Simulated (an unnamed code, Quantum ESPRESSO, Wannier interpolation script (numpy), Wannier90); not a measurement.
# Spin Hall response of SrTl, part 2 of 3

How well does SrTl turn a charge current into a spin current?

Quantum ESPRESSO and Wannier90; PBE, plane waves, spinors with spin–orbit coupling; Wannier interpolation.

So far. Step 2 (The state with spin–orbit coupling): The run, held to time reversal, converged; its Fermi energy lies at 9.44 eV on this program's zero.

The database entry behind the starting cell is an old determination (1933), so it need not match the best structure at ambient conditions.

## (7) Check of the interpolation

Level of this step: PBE plane-wave DFT on spinors with spin-orbit coupling, PseudoDojo norm-conserving fully relativistic potentials; Wannier interpolation (Wannier90).

Before any sum the model is held against the path.

Contents of w.win:

```
(the same file with)
geninterp = true
```

The run is started by

```sh
> OMP_NUM_THREADS=1 postw90.x w > geninterp.out
```

The program printed:

```text
[excerpt: banners, tables of k-points and intermediate centres left out]
                                    SYSTEM
                                    ------
                              Lattice Vectors (Ang)
                    a_1     4.032000   0.000000   0.000000
                    a_2     0.000000   4.032000   0.000000
                    a_3     0.000000   0.000000   4.032000
                   Unit Cell Volume:      65.54832  (Ang^3)
                        Reciprocal-Space Vectors (Ang^-1)
                    b_1     1.558330   0.000000   0.000000
                    b_2     0.000000   1.558330   0.000000
                    b_3     0.000000   0.000000   1.558330
 *----------------------------------------------------------------------------*
 |   Site       Fractional Coordinate          Cartesian Coordinate (Ang)     |
 +----------------------------------------------------------------------------+
 | sr   1   0.00000   0.00000   0.00000   |    0.00000   0.00000   0.00000    |
 | tl   1   0.50000   0.50000   0.50000   |    2.01600   2.01600   2.01600    |
 *----------------------------------------------------------------------------*
 *-------------------------------- POSTW90 -----------------------------------*
 |  Number of Wannier Functions               :                26             |
 |  Number of electrons per state             :                 1             |
 |  Scissor shift applied to conduction bands :             0.000             |
 |  Number of valence bands                   :       not defined             |
 |  Fermi energy (eV)                         :             0.000             |
 |  Output verbosity (1=low, 5=high)          :                 1             |
 |  Timing Level (1=low, 5=high)              :                 1             |
[... cut ...]
 |  Global interpolation k-points defined     :                 F             |
 *----------------------------------------------------------------------------*
 *----------------------------------------------------------------------------*
 *------------------------Generic Band Interpolation--------------------------*
 |  Compute Properties at given k-points      :                 T             |
 |  Calculate band gradients                  :                 F             |
 |  Write data into a single file             :                 T             |
 *----------------------------------------------------------------------------*
 *---------------------------------- K-MESH ----------------------------------*
 +----------------------------------------------------------------------------+
 |                    Distance to Nearest-Neighbour Shells                    |
 |                    ------------------------------------                    |
 |          Shell             Distance (Ang^-1)          Multiplicity         |
 |          -----             -----------------          ------------         |
 +----------------------------------------------------------------------------+
 | The b-vectors are chosen automatically                                     |
 | The following shells are used:                       1                     |
 +----------------------------------------------------------------------------+
 |                        Shell   # Nearest-Neighbours                        |
 |                        -----   --------------------                        |
 |                          1               6                                 |
 +----------------------------------------------------------------------------+
 | Completeness relation is fully satisfied [Eq. (B1), PRB 56, 12847 (1997)]  |
 +----------------------------------------------------------------------------+
 |                  b_k Vectors (Ang^-1) and Weights (Ang^2)                  |
 |                  ----------------------------------------                  |
 |            No.         b_k(x)      b_k(y)      b_k(z)        w_b           |
 |            ---        --------------------------------     --------        |
 +----------------------------------------------------------------------------+
 |                           b_k Directions (Ang^-1)                          |
 |                           -----------------------                          |
 |            No.           x           y           z                         |
 |            ---        --------------------------------                     |
 +----------------------------------------------------------------------------+
 Reading restart information from file w.chk :
 written on   at 20:52:20 ... done
 *---------------------------------------------------------------------------*
 |                      Generic Band Interpolation routines                  |
 *---------------------------------------------------------------------------*
 |                                All done.                                  |
 *---------------------------------------------------------------------------*
 *===========================================================================*
 *===========================================================================*
 All done: postw90 exiting
```

Wannier model against the run's bands. The electronic bands at the labelled points (eV, zero at the Fermi level; # counts the bands kept):

```
  point     #3     #4     #5     #6     #7     #8    #9   #10
      Γ   1.08   1.08   1.08   1.08   1.65   1.65  3.19  3.19
halfway  -1.19  -1.19   1.25   1.25   1.59   1.59  2.27  2.27
      X  -3.17  -3.17   1.15   1.15   1.45   1.45  1.71  1.71
halfway  -2.38  -2.38   0.07   0.07   1.68   1.68  2.14  2.14
      M  -1.33  -1.33  -0.74  -0.74   0.82   0.82  3.68  3.68
halfway  -1.13  -1.13  -0.24  -0.24   1.91   1.91  2.16  2.16
      Γ   1.08   1.08   1.08   1.08   1.65   1.65  3.19  3.19
halfway  -0.78  -0.78  -0.04  -0.04  -0.02  -0.02  2.77  2.77
      R  -2.15  -2.15  -1.36  -1.36  -1.36  -1.36  4.13  4.13
halfway  -1.94  -1.94  -0.41  -0.41   1.20   1.20  2.41  2.41
      X  -3.17  -3.17   1.15   1.15   1.45   1.45  1.71  1.71
```

The same for DFT:

```
point     #3     #4     #5     #6     #7     #8    #9   #10
    Γ   1.08   1.08   1.08   1.08   1.65   1.65  3.19  3.19
    X  -3.17  -3.17   1.15   1.15   1.45   1.45  1.71  1.71
    M  -1.33  -1.33  -0.74  -0.74   0.82   0.82  3.55  3.55
    Γ   1.08   1.08   1.08   1.08   1.65   1.65  3.19  3.19
    R  -2.15  -2.15  -1.36  -1.36  -1.36  -1.36  4.13  4.13
    X  -3.17  -3.17   1.15   1.15   1.45   1.45  1.71  1.71
```

Numbers from this step:

```
miss along the path near the Fermi energy, r.m.s.  : 0.0288 eV
miss along the path near the Fermi energy, largest : 0.1017 eV
```

## (8) Berry-phase sums

Now the model is summed over the zone. Several meshes show the convergence; the finer ones use the symmetry of the state to skip equivalent points.

A script takes Wannier90's subspace and gauge as they are, with no iterations of its own, and reads the exact spin matrices. Pairs of states closer than 0.02 eV are damped in the spin and orbital sums (the key broadening serves the optics alone). Meshes are rounded to multiples of the Wannier mesh, and the results are averaged over the point group, which imposes its zeros and equalities. 

Contents of berry.in:

```
seed = w
model = wannier90
reduce_mesh = true
fermi_energy = 9.43766
temperature = 300
threads = 2
electrons = 5
meshes = 24 24 24  52 52 52  76 76 76
outer_window = 1.26 30.8
frozen_window = 1.26 12.44
broadening = 0.05
```

The run is started by

```sh
> python berry.py berry.in
```

The program printed:

```text
Wannier interpolation of Berry-phase quantities

 bands 54, functions 26, k-points 64 (4 4 4), neighbours 6
 states in the outer window: 46 to 52; frozen: 8 to 12
 subspace: Omega_I = 42.0131 A^2 [...]; least singular value of the projections 2.54e-02; [...]; share on the trial orbitals 0.9303
 total spread 69.0303 A^2
   n      centre (A)                     spread (A^2)
   1    0.0000    0.0000    0.0000     3.3923
   2    0.0000    0.0000    0.0000     3.3923
   3    0.0000    0.0000    0.0000     3.9610
   4    0.0000    0.0000    0.0000     3.9610
   5    0.0000    0.0000    0.0000     3.9610
   6    0.0000    0.0000    0.0000     3.9610
[...]
sums are averaged over 96 operations of the point group (48 with time reversal)
 Fermi level of the model for 5 electrons at 300 K: 9.2686 eV (-169 meV from the typed one)
 model ready after 3 s

 anomalous Hall conductivity at the Fermi level (S/cm)
   mesh            T = 0: yz          zx          xy    |  T: yz          zx          xy       seconds   points summed
   24   24   24          0.0         0.0         0.0  |         0.0         0.0         0.0       9.7     13824
   52   52   52          0.0         0.0         0.0  |         0.0         0.0         0.0       4.0      5376
   76   76   76          0.0         0.0         0.0  |         0.0         0.0         0.0       9.6     14080
 mesh 24 24 24: spin Hall z:xy x:yz y:zx     156.5     156.5     156.5; orbital     598.6     598.6     598.6; Nernst   0.000   0.000   0.000
 mesh 52 52 52: spin Hall z:xy x:yz y:zx     146.4     146.4     146.4; orbital     594.9     594.9     594.9; Nernst   0.000   0.000   0.000
 mesh 76 76 76: spin Hall z:xy x:yz y:zx     147.3     147.3     147.3; orbital     595.9     595.9     595.9; Nernst   0.000   0.000   0.000
 largest part removed by the averaging on the shifted mesh 24 24 24 (noise of model and mesh): ahc 0, shc 2, ohc 8

 at the Fermi level, T = 300 K: states below 4.999, density of states 1.145 /eV a cell
[...]
plasma energies xx yy zz (eV):    4.844    4.844    4.844
[...]
spin Hall conductivity ((hbar/e) S/cm); rows current, columns field
   x         0.0        0.0        0.0
             0.0        0.0      147.3
             0.0     -147.3        0.0
   y         0.0        0.0     -147.3
             0.0        0.0        0.0
           147.3        0.0        0.0
   z         0.0      147.3        0.0
          -147.3        0.0        0.0
             0.0        0.0        0.0
 orbital (atom-centred) Hall conductivity ((hbar/e) S/cm); rows current, columns field
   x         0.0        0.0        0.0
             0.0        0.0      595.9
             0.0     -595.9        0.0
   y         0.0        0.0     -595.9
             0.0        0.0        0.0
           595.9        0.0        0.0
   z         0.0      595.9        0.0
          -595.9        0.0        0.0
             0.0        0.0        0.0
[...]
done after 26 s
```

It took 27 s on 2 threads; peak memory 0.21 GiB.

Counting electrons on the dense mesh moves the Fermi energy by -169 meV from the typed one; the mesh and smearing of the self-consistent run and the miss of the model all enter. All sums of the script use the moved value.

The model follows the run's bands within 1.5 eV of the Fermi energy to 29 meV r.m.s. and 102 meV at worst, inside the 50 and 400 meV that were set as limits.

On the meshes from coarse to fine the spin Hall component z:xy at 300 K reads 156, 146 and 147 (hbar/e) S/cm. The last step changes it by under 1 %, so at the Fermi energy the sum has settled for this model.

T = 300 K, mesh [76, 76, 76]. The spin Hall conductivity, z:xy = x:yz = y:zx by shift of the Fermi energy, zero at the neutral filling:

```
shift of the Fermi energy (eV)  spin Hall conductivity, z:xy = x:yz = y:zx ((hbar/e) S/cm)
                         -1.50                                                        52.7
                         -1.40                                                        39.3
                         -1.35                                                        15.3
                         -1.25                                                       -42.6
                         -1.20                                                       -65.7
                         -1.10                                                        -115
                         -1.00                                                        -134
                         -0.95                                                        -136
                         -0.85                                                        -134
                         -0.75                                                        -113
                         -0.70                                                       -88.7
                         -0.60                                                           2
                         -0.55                                                        46.2
                         -0.45                                                        97.3
                         -0.35                                                         126
                         -0.30                                                         136
                         -0.20                                                         147
                         -0.10                                                         150
                         -0.05                                                         149
                          0.00                                                         147
                          0.05                                                         143
                          0.10                                                         143
                          0.20                                                         227
                          0.30                                                         270
                          0.35                                                         270
                          0.45                                                         250
                          0.55                                                         194
                          0.60                                                         153
                          0.70                                                        76.1
                          0.75                                                        51.1
                          0.85                                                         9.2
                          0.95                                                       -22.8
                          1.00                                                       -35.1
                          1.10                                                       -51.3
                          1.20                                                         -42
                          1.25                                                       -19.7
                          1.35                                                         5.3
                          1.40                                                         9.8
                          1.50                                                        19.6
```

(Continued in part 3 of 3.)

[Logs and program files are shortened in this print: banners, set-up blocks, solver, clock and traceback lines can be left out without a mark of their own.]

[Logs are printed without paths, hosts, clocks, repeated set-up lines and the standing remarks that a program may print on its own settings, such as how far it seeks lower states.]

[Hosts, paths, dates, database ids (printed as entryN), source tags and the programs' standing remarks are cut or masked in the printed files.]

[Where a cell is said to come from a database of computed structures, the database is the Materials Project.]

[Lattice constants of own cells that a recipe calls measured were typed without a cited source.]

[This study's Quantum ESPRESSO runs used version 7.5.]
